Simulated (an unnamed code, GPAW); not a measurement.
# Optical response of a layer of MoSeS (model structure)

Wanted: the polarisability per area and the absorbance of a MoSeS (model structure) sheet. The structure is a model built here, which may or may not match a known phase. The cell is first relaxed with the unnamed code.

Program: GPAW 26.7.0. Level of theory: DFT, RPBE, plane-wave PAW (GPAW data sets), scalar-relativistic, RPA, optical limit. Results are calculated unless marked as measured.

## (1) The starting structure

The cell holds 3 atoms: 1 Mo, 1 Se and 1 S. Its edges and angles: a = 3.188 Å, b = 3.188 Å, c = 30.127 Å, α = 90.0°, β = 90.0°, γ = 120.0°. All W replaced by Mo in a single layer of WSeS. Vacuum lies along c. The height across the vacuum is the one that the program set for its solve, not the one typed.

## (2) Relaxation

Spectra hang on bond lengths, so the cell is first brought to its minimum.

This step: DFT, RPBE, plane-wave PAW, default files, scalar-relativistic, relaxation (unnamed code).

Input file input.yaml:

```yaml
crystal:
  lattice:
    - [3.1876830232, 0.0, 0.0]
    - [-1.5938415116, 2.7606144773, 0.0]
    - [0.0, 0.0, 19.22355968]
  atoms:
    - { symbol: Mo, position: [0.0, 0.0, 0.49562623] }
    - { symbol: Se, position: [0.3333333333, 0.6666666667, 0.58228409] }
    - { symbol: S, position: [0.3333333333, 0.6666666667, 0.41771591] }
  periodic: [true, true, false]
kpoints:
  mp_grid: { grid: [8, 8, 1] }
scf:
  occupations: { method: fermi_dirac, width: 0.05 }
hamiltonian:
  xc: rpbe
output:
  forces: true
  stress: true
relax:
  f_tol: 0.02
  max_steps: 50
  cell: {}
```

The run is started by

```console
> dft run input.yaml --threads 1 --pin off --max-ram 4096MiB --backend cpu --events-out ev --progress --plain --runs-dir out
```

Numbers of over 12 decimals in the logs are rounded to 6 here.

Log:

```text
Warning: crystal.periodic: the lattice vector that does not repeat stood 0.000° off the slab's normal, 19.224 Å along it as the deck builds it. The run solves the slab on a vector along the normal, 30.127 Å long, with every atom where it was (on the deck's vector they left 16.06 Å outside them, and the widest stretch free of ions among them is 1.67 Å). A fractional position that the run reports is one of the run's ce [...]
crystal.periodic: the lattice vector that does not repeat stood 0.000° off the slab's normal, 19.224 Å along it as the deck builds it. The run solves the slab on a vector along the normal, 30.127 Å long, with every atom where it was (on the deck's vector they left 16.06 Å outside them, and the widest stretch free of ions among them is 1.67 Å). A fractional position that the run reports is one of the run's cell, which [...]
Engine: dft, aarch64-unknown-linux-gnu
Pseudopotentials: kind: paw
Pseudopotential: Mo, paw, valence charge 14, recommended cutoff 420 eV (normal), Mo.paw
Pseudopotential: Se, paw, valence charge 16, recommended cutoff 420 eV (normal), Se.paw
Pseudopotential: S, paw, valence charge 6, recommended cutoff 420 eV (normal), S.paw
Functional definition: RPBE
  parameter kappa = 0.804
  parameter beta = 0.066725
  exchange = rpbe_x(kappa = kappa, mu = beta*pi^2/3)
  correlation = pbe_c(beta = beta)
Crystal: 3 atoms, lattice volume = 265.118 Å³
Basis set: ecut = 420 eV, 5249 PW (Γ), exchange–correlation on 48×48×432 points (8 copies of the dense FFT grid, shifted against one another)
Bands: 22, of which v1, the nominal top of the filled ones, is band 18 counted from 1 (17 counted from 0)
Symmetry: 6 space group operations
Space group: P3m1 (ITA 156), of the structure as read, at distance tolerance 6.4e-5 Å
k-points: 10 of 64 (time reversal used)
Non-local potential: Mo, projectors of the file, l = 0: 3, l = 1: 2, l = 2: 2, l = 3: 1
Non-local potential: Se, projectors of the file, l = 0: 2, l = 1: 2, l = 2: 3, l = 3: 1
Non-local potential: S, projectors of the file, l = 0: 2, l = 1: 2, l = 2: 2
PAW form: soft (Blöchl's): semilocal exchange-correlation on the pseudo side does not see the compensation charge
PAW frozen core: Mo, regenerated for the run's functional, and the local potential with it (the file was generated under x = pbe(κ = 0.804, μ = 0.219515), c = pbe(β = 0.066725))
PAW frozen core: Se, regenerated for the run's functional, and the local potential with it (the file was generated under x = pbe(κ = 0.804, μ = 0.219515), c = pbe(β = 0.066725))
PAW frozen core: S, regenerated for the run's functional, and the local potential with it (the file was generated under x = pbe(κ = 0.804, μ = 0.219515), c = pbe(β = 0.066725))
PAW one-centre angular grid: Mo, 590 points (default); XC on 64 Gauss nodes
PAW one-centre angular grid: Se, 590 points (default); XC on 64 Gauss nodes
PAW one-centre angular grid: S, 110 points (default); XC on 64 Gauss nodes
Initial density: superposition of atomic densities (neutral atoms: chi_scale 0, normalization atom), corrected by the library's trained network
Initial wavefunctions: pseudopotential atomic-orbital guess
Functional: x = rpbe, c = pbe(β = 0.066725)
SCF iter   1: F=—  HF=-11345.842146 eV  |F-HF|=—  |Δ(HF+E_count)|=         —  Δρ=3.17e-3  dr2=1.36e-1  ethr=1.77e-3  ⟨swp⟩=14.2  Hψ=1805  notcnv=0
preconditioner: auto → Resta (q_TF=auto, 1.956 Å⁻¹)  ε∞=2.4  [insulator: Δε(μ)=1.807 eV  Ē_g=8.180 eV  σ=0.050 eV  W_gap=1.00  n_scr=18 (ndim 8)  ℏωp=9.7 eV  f_vac=0.768  D(μ)=0.00/eV (n_scr^D=0)  ε∞_Penn≈2.4  vacuum switching on, ρ_ref=4.9e-3 e/Å³]
SCF iter   2: F=—  HF=-11345.866097 eV  |F-HF|=—  |Δ(HF+E_count)|=   2.40e-2  Δρ=3.53e-3  dr2=3.24e-1  ethr=3.79e-4  ⟨swp⟩=4.1  Hψ=527  notcnv=0  recentre
SCF iter   3: F=—  HF=-11345.836566 eV  |F-HF|=—  |Δ(HF+E_count)|=   2.95e-2  Δρ=1.66e-3  dr2=5.98e-3  ethr=3.79e-4  ⟨swp⟩=3.5  Hψ=373  notcnv=0
SCF iter   4: F=—  HF=-11345.840988 eV  |F-HF|=—  |Δ(HF+E_count)|=   4.42e-3  Δρ=8.01e-4  dr2=3.53e-3  ethr=1.66e-5  ⟨swp⟩=3.2  Hψ=465  notcnv=0
SCF iter   5: F=—  HF=-11345.840898 eV  |F-HF|=—  |Δ(HF+E_count)|=   8.95e-5  Δρ=1.66e-4  dr2=3.77e-4  ethr=9.82e-6  ⟨swp⟩=2.6  Hψ=316  notcnv=0
SCF iter   6: F=—  HF=-11345.840875 eV  |F-HF|=—  |Δ(HF+E_count)|=   2.38e-5  Δρ=7.21e-5  dr2=1.40e-5  ethr=1.05e-6  ⟨swp⟩=2.7  Hψ=356  notcnv=0
SCF iter   7: F=—  HF=-11345.840830 eV  |F-HF|=—  |Δ(HF+E_count)|=   4.46e-5  Δρ=1.66e-5  dr2=3.27e-6  ethr=3.89e-8  ⟨swp⟩=3.3  Hψ=511  notcnv=0
SCF iter   8: F=—  HF=-11345.840830 eV  |F-HF|=—  |Δ(HF+E_count)|=   2.04e-7  Δρ=7.99e-6  dr2=4.06e-7  ethr=9.08e-9  ⟨swp⟩=2.6  Hψ=417  notcnv=0
SCF iter   9: F=—  HF=-11345.840830 eV  |F-HF|=—  |Δ(HF+E_count)|=   1.17e-7  Δρ=3.78e-6  dr2=1.13e-7  ethr=2.78e-10  ⟨swp⟩=7.9  Hψ=1090  notcnv=0
SCF iter  10: F=-11345.840830 eV  HF=-11345.840830 eV  |F-HF|=1.00e-9  |Δ(HF+E_count)|=   6.55e-9  Δρ=7.14e-7  dr2=1.92e-9  ethr=2.78e-10  ⟨swp⟩=5.9  Hψ=836  notcnv=0
SCF 1 converged in 10 iterations: F = -11345.840830 eV  dr2 = 1.92e-9
  greatest PAW one-centre occupation: 1.000 electrons in one spin orbital (limit 2), on the Se atom at site 1 (counted from 0), in its partial waves of l = 2
relax step   1: F+E_penalty+E_count = -11345.84082977 eV  Δ(F+E_penalty+E_count) = +0.000e0 eV  max|allowed force component| = 1.281e0 eV/Å  Δτ_max = 0.0000 Å  P = +7.037 N/m  Ω = 265.118 Å³  fix = [c, alpha, beta]  reactions: c +0.000 N/m  (10 SCF iters, dr2 threshold 1.00e-7 eV, accepted)
Crystal: 3 atoms, lattice volume = 280.255 Å³
Basis set: ecut = 420 eV, 5549 PW (Γ), exchange–correlation on 48×48×432 points (8 copies of the dense FFT grid, shifted against one another)
Initial density: handed on by an earlier stage of this run
Initial wavefunctions: those handed on with the density
iter 1 solved again at ethr=2.65e-4 eV; its pass at ethr=3.10e-3 eV (dr2=9.53e-2 eV) is discarded
SCF iter   1: F=—  HF=-11345.984618 eV  |F-HF|=—  |Δ(HF+E_count)|=         —  Δρ=3.40e-3  dr2=9.70e-2  ethr=2.65e-4  ⟨swp⟩=2.0  Hψ=1732  notcnv=0
preconditioner: auto → Resta (q_TF=auto, 1.938 Å⁻¹)  ε∞=2.5  [insulator: Δε(μ)=1.710 eV  Ē_g=7.669 eV  σ=0.050 eV  W_gap=1.00  n_scr=18 (ndim 8)  ℏωp=9.4 eV  f_vac=0.766  D(μ)=0.00/eV (n_scr^D=0)  ε∞_Penn≈2.5  vacuum switching on, ρ_ref=4.3e-3 e/Å³]
SCF iter   2: F=—  HF=-11345.987723 eV  |F-HF|=—  |Δ(HF+E_count)|=   3.10e-3  Δρ=3.94e-3  dr2=1.29e-1  ethr=2.65e-4  ⟨swp⟩=3.0  Hψ=371  notcnv=0
SCF iter   3: F=—  HF=-11345.972597 eV  |F-HF|=—  |Δ(HF+E_count)|=   1.51e-2  Δρ=1.08e-3  dr2=4.09e-3  ethr=2.65e-4  ⟨swp⟩=2.0  Hψ=307  notcnv=0
[...]
SCF iter   8: F=-11345.973540 eV  HF=-11345.973540 eV  |F-HF|=1.17e-7  |Δ(HF+E_count)|=   1.00e-6  Δρ=6.89e-6  dr2=1.09e-7  ethr=8.33e-10  ⟨swp⟩=5.8  Hψ=1346  notcnv=0
SCF 2 converged in 8 iterations: F = -11345.973540 eV  dr2 = 1.09e-7
relax step   2: F+E_penalty+E_count = -11345.97354024 eV  Δ(F+E_penalty+E_count) = -1.327e-1 eV  max|allowed force component| = 6.129e-1 eV/Å  Δτ_max = 0.0678 Å  P = -0.661 N/m  Ω = 280.255 Å³  energy of the carried Pulay correction = -4.753e-4 eV  fix = [c, alpha, beta]  reactions: c -0.000 N/m  (8 SCF iters, dr2 threshold 3.00e-7 eV, accepted)
Crystal: 3 atoms, lattice volume = 282.548 Å³
Basis set: ecut = 420 eV, 5609 PW (Γ), exchange–correlation on 48×48×432 points (8 copies of the dense FFT grid, shifted against one another)
iter 1 solved again at ethr=1.32e-5 eV; its pass at ethr=3.10e-3 eV (dr2=4.75e-3 eV) is discarded
SCF iter   1: F=—  HF=-11345.986840 eV  |F-HF|=—  |Δ(HF+E_count)|=         —  Δρ=1.23e-3  dr2=4.74e-3  ethr=1.32e-5  ⟨swp⟩=3.3  Hψ=1758  notcnv=0
preconditioner: auto → Resta (q_TF=auto, 1.935 Å⁻¹)  ε∞=2.5  [insulator: Δε(μ)=1.478 eV  Ē_g=7.683 eV  σ=0.050 eV  W_gap=1.00  n_scr=18 (ndim 8)  ℏωp=9.4 eV  f_vac=0.769  D(μ)=0.00/eV (n_scr^D=0)  ε∞_Penn≈2.5  vacuum switching on, ρ_ref=4.3e-3 e/Å³]
SCF iter   2: F=—  HF=-11345.986510 eV  |F-HF|=—  |Δ(HF+E_count)|=   3.30e-4  Δρ=7.54e-4  dr2=3.66e-3  ethr=1.32e-5  ⟨swp⟩=2.4  Hψ=316  notcnv=0
SCF iter   3: F=—  HF=-11345.986126 eV  |F-HF|=—  |Δ(HF+E_count)|=   3.84e-4  Δρ=4.38e-4  dr2=6.02e-4  ethr=1.02e-5  ⟨swp⟩=2.2  Hψ=271  notcnv=0
SCF iter   4: F=—  HF=-11345.986085 eV  |F-HF|=—  |Δ(HF+E_count)|=   4.04e-5  Δρ=1.64e-4  dr2=8.21e-5  ethr=1.67e-6  ⟨swp⟩=2.8  Hψ=368  notcnv=0
SCF iter   5: F=—  HF=-11345.986018 eV  |F-HF|=—  |Δ(HF+E_count)|=   6.71e-5  Δρ=5.98e-5  dr2=6.42e-5  ethr=2.28e-7  ⟨swp⟩=3.9  Hψ=452  notcnv=0
SCF iter   6: F=—  HF=-11345.986013 eV  |F-HF|=—  |Δ(HF+E_count)|=   5.33e-6  Δρ=2.00e-5  dr2=1.23e-6  ethr=1.78e-7  ⟨swp⟩=2.1  Hψ=259  notcnv=0
SCF iter   7: F=-11345.986013 eV  HF=-11345.986013 eV  |F-HF|=7.59e-8  |Δ(HF+E_count)|=   1.08e-7  Δρ=6.70e-6  dr2=1.63e-7  ethr=8.33e-10  ⟨swp⟩=8.1  Hψ=1110  notcnv=0
SCF 3 converged in 7 iterations: F = -11345.986013 eV  dr2 = 1.63e-7
relax step   3: F+E_penalty+E_count = -11345.98601264 eV  Δ(F+E_penalty+E_count) = -1.247e-2 eV  max|allowed force component| = 1.067e-1 eV/Å  Δτ_max = 0.0377 Å  P = -0.429 N/m  Ω = 282.548 Å³  energy of the carried Pulay correction = -5.450e-4 eV  fix = [c, alpha, beta]  reactions: c -0.000 N/m  (7 SCF iters, dr2 threshold 3.00e-7 eV, accepted)
[...]
relax step   4: F+E_penalty+E_count = -11345.98740503 eV  Δ(F+E_penalty+E_count) = -1.392e-3 eV  max|allowed force component| = 8.909e-2 eV/Å  Δτ_max = 0.0115 Å  P = +0.176 N/m  Ω = 279.661 Å³  energy of the carried Pulay correction = -4.571e-4 eV  fix = [c, alpha, beta]  reactions: c +0.000 N/m  (7 SCF iters, dr2 threshold 3.00e-7 eV, accepted)
[...]
relax step   5: F+E_penalty+E_count = -11345.98766773 eV  Δ(F+E_penalty+E_count) = -2.627e-4 eV  max|allowed force component| = 3.034e-3 eV/Å  Δτ_max = 0.0026 Å  P = -0.012 N/m  Ω = 280.403 Å³  energy of the carried Pulay correction = -4.798e-4 eV  fix = [c, alpha, beta]  reactions: c -0.000 N/m  (6 SCF iters, dr2 threshold 3.00e-7 eV, accepted)
Initial wavefunctions: pseudopotential atomic-orbital guess (no wavefunctions were taken with the density)
iter 1 solved again at ethr=9.07e-8 eV; its pass at ethr=3.10e-3 eV (dr2=3.26e-5 eV) is discarded
SCF iter   1: F=—  HF=-11345.980842 eV  |F-HF|=—  |Δ(HF+E_count)|=         —  Δρ=2.58e-4  dr2=6.01e-6  ethr=9.07e-8  ⟨swp⟩=6.5  Hψ=2821  notcnv=0
preconditioner: auto → Resta (q_TF=auto, 1.938 Å⁻¹)  ε∞=2.5  [insulator: Δε(μ)=1.590 eV  Ē_g=7.713 eV  σ=0.050 eV  W_gap=1.00  n_scr=18 (ndim 8)  ℏωp=9.4 eV  f_vac=0.768  D(μ)=0.00/eV (n_scr^D=0)  ε∞_Penn≈2.5  vacuum switching on, ρ_ref=4.3e-3 e/Å³]
SCF iter   2: F=—  HF=-11345.985714 eV  |F-HF|=—  |Δ(HF+E_count)|=   4.87e-3  Δρ=1.29e-4  dr2=1.41e-6  ethr=1.67e-8  ⟨swp⟩=4.0  Hψ=430  notcnv=0
SCF iter   3: F=—  HF=-11345.987725 eV  |F-HF|=—  |Δ(HF+E_count)|=   2.01e-3  Δρ=4.35e-5  dr2=9.42e-7  ethr=3.92e-9  ⟨swp⟩=4.7  Hψ=556  notcnv=0
SCF iter   4: F=—  HF=-11345.988033 eV  |F-HF|=—  |Δ(HF+E_count)|=   3.08e-4  Δρ=1.73e-5  dr2=1.62e-6  ethr=2.62e-9  ⟨swp⟩=4.1  Hψ=414  notcnv=0
SCF iter   5: F=—  HF=-11345.988088 eV  |F-HF|=—  |Δ(HF+E_count)|=   5.46e-5  Δρ=3.75e-6  dr2=9.08e-8  ethr=2.62e-9  ⟨swp⟩=2.6  Hψ=315  notcnv=0
SCF iter   6: F=—  HF=-11345.988093 eV  |F-HF|=—  |Δ(HF+E_count)|=   5.58e-6  Δρ=2.11e-6  dr2=4.19e-8  ethr=2.52e-10  ⟨swp⟩=3.0  Hψ=341  notcnv=0
SCF iter   7: F=—  HF=-11345.988095 eV  |F-HF|=—  |Δ(HF+E_count)|=   1.95e-6  Δρ=1.03e-6  dr2=8.53e-9  ethr=1.16e-10  ⟨swp⟩=2.3  Hψ=301  notcnv=0
SCF iter   8: F=—  HF=-11345.988096 eV  |F-HF|=—  |Δ(HF+E_count)|=   7.42e-7  Δρ=2.65e-7  dr2=6.00e-10  ethr=2.37e-11  ⟨swp⟩=3.0  Hψ=332  notcnv=0
SCF iter   9: F=-11345.988096 eV  HF=-11345.988096 eV  |F-HF|=5.27e-9  |Δ(HF+E_count)|=   1.07e-7  Δρ=4.64e-8  dr2=1.67e-11  ethr=1.00e-12  ⟨swp⟩=8.8  Hψ=1657  notcnv=0
SCF 6 converged in 9 iterations: F = -11345.988096 eV  dr2 = 1.67e-11
relax step   6: F+E_penalty+E_count = -11345.98809625 eV  Δ(F+E_penalty+E_count) = -4.285e-4 eV  max|allowed force component| = 3.149e-3 eV/Å  Δτ_max = 0.0000 Å  P = -0.013 N/m  Ω = 280.403 Å³  fix = [c, alpha, beta]  reactions: c -0.000 N/m  stress off target by 1.32e-2 N/m on what of the cell is left free  SCF on the basis re-selected at this cell (its energy is not comparable with the rows above)  (9 SCF iters)
basis re-selected at this cell: Δ(F+E_penalty+E_count) = -4.285e-4 eV, ΔP = -0.002 N/m vs the last step (what re-selecting the basis moved, of the pressure what is left beyond the Pulay correction that the steps carried, after the strain that the cell walked since its last selection, with what the two solves' SCF thresholds leave and, on support functions, any second-order correction that the steps lacked; it is no m [...]
SCF converged after 9 iterations
Free energy (F): -11345.988096 eV
Harris-Foulkes:  -11345.988096 eV  (|F-HF|=5.27e-9)
Internal energy: -11345.988096 eV  (E = F + TS)
E sigma→0 (E₀):  -11345.988096 eV
Entropy (-TS):   -0.000000 eV (-0.000 meV/atom)
Fermi energy:    -4.759420 eV
--- Per-component energies (eV) ---
  E_band       = -1093.626510
  E_kinetic    = 664.851755
  E_local      = -79649.869769  (includes V_loc(G=0)·N_el)
  E_nonlocal   = -427.613002
  E_hartree    = 39329.904852
  E_xc         = -385.186351
  E_vxc        = -414.202017  (∫ρ·V_xc dr)
  E_paw        = -5728.128339  (= ΣΔE_a)
  E_vpaw       = 73.397138  (= ΣTr[D̂ρ^β])
  E_aug_tail   = -0.000541  (compensation charges beyond the density's cutoff)
  E_ewald      = 34850.455548
  E_core_change = -0.402250  (= ΣΔE_core)
  E_smearing   = -0.000000  (= −TS)
  E_closure    = -0.000000  (closes the sum)
  Σ components = -11345.988096   (vs F -11345.988096, Δ=0.00e0)
--- Forces (eV/Å), atoms counted from 1 ---
  atom   1  Mo    -0.00000000    -0.00000000    -0.00101141
  atom   2  Se    -0.00000000    -0.00000000    -0.00213740
  atom   3  S     -0.00000000    -0.00000000     0.00314870
  max |Σ_I F_I| component: 1.07e-7 eV/Å
--- 2D stress c σ (N/m, compression-positive) ---
       -0.013213       0.000000       0.000000
        0.000000      -0.013213       0.000000
        0.000000       0.000000      -0.000000
  P = ½ c Tr σ = -0.0132 N/m
--- Relaxed structure (5 steps of the walk, 5 accepted, 1 SCFs on fresh bases) ---
  F+E_penalty+E_count = -11345.98809625 eV   max|allowed force component| = 3.149e-3 eV/Å   (the final SCF, on the basis selected at the relaxed cell)
  cell:  # Å, volume = 280.4033 Å³
    - [3.278288, 3.3530446267542585e-18, 0]
    - [-1.639144, 2.839080, 0]
    - [0, 0, 30.127172]
  atoms:
    - { symbol: Mo, position: [-2.475741970292231e-17, 3.700743415524895e-17, 0.316168] }
    - { symbol: Se, position: [0.333333, 0.666667, 0.372771] }
    - { symbol: S, position: [0.333333, 0.666667, 0.265391] }
```

Run time: 28 s. Hardware: 1 thread of Arm Neoverse V2, shared host; peak memory 0.45 GiB.

With the open boundary the program solves in a cell lengthened to 30.1 Å along the normal; volumes below are of that cell.

Step by step:

```csv
step,energy less that of the first step (eV),largest force component (eV/Å),volume (Å³)
1,0.0000,1.2814,265.12
2,-0.1327,0.6129,280.25
3,-0.1452,0.1067,282.55
4,-0.1466,0.0891,279.66
5,-0.1468,0.0030,280.40
6*,-0.1473,0.0031,280.40
```

Relaxation steps marked * repeat the geometry before them on a plane-wave basis chosen anew for their cell, so energy and pressure can jump there.

Forces are held to the 6 operations that the run works with; a distortion that breaks them can't arise in this run.

```csv
cell as run,before,after,change
a (Å),3.188,3.278,+2.8 %
b (Å),3.188,3.278,+2.8 %
```

The atoms that moved most (Å, along periodic axes as changes of fractional coordinates times the final cell, across vacuum about the mean position):

```csv
atom,dx,dy,dz,length
Se2,0.000,0.000,0.037,0.037
S3,0.000,0.000,-0.035,0.035
```

Final coordinates:

```
Mo Se S
1.0
     3.27829    0.00000    0.00000
    -1.63914    2.83908    0.00000
     0.00000    0.00000   30.12717
Mo Se S
1 1 1
Direct
  0.00000 0.00000 0.31617
  0.33333 0.66667 0.37277
  0.33333 0.66667 0.26539
```

The relaxation ends with a largest force component of 0.0031 eV/Å.

(Part 1 of 2 ends here.)

[Machine, clock and banner lines and Python warnings are left out of the logs.]

[Logs are printed without paths, hosts, clocks, repeated set-up lines and the standing remarks that a program may print on its own settings, such as how far it seeks lower states.]

[Hosts, paths, dates, database ids (printed as entryN), source tags and the programs' standing remarks are cut or masked in the printed files.]
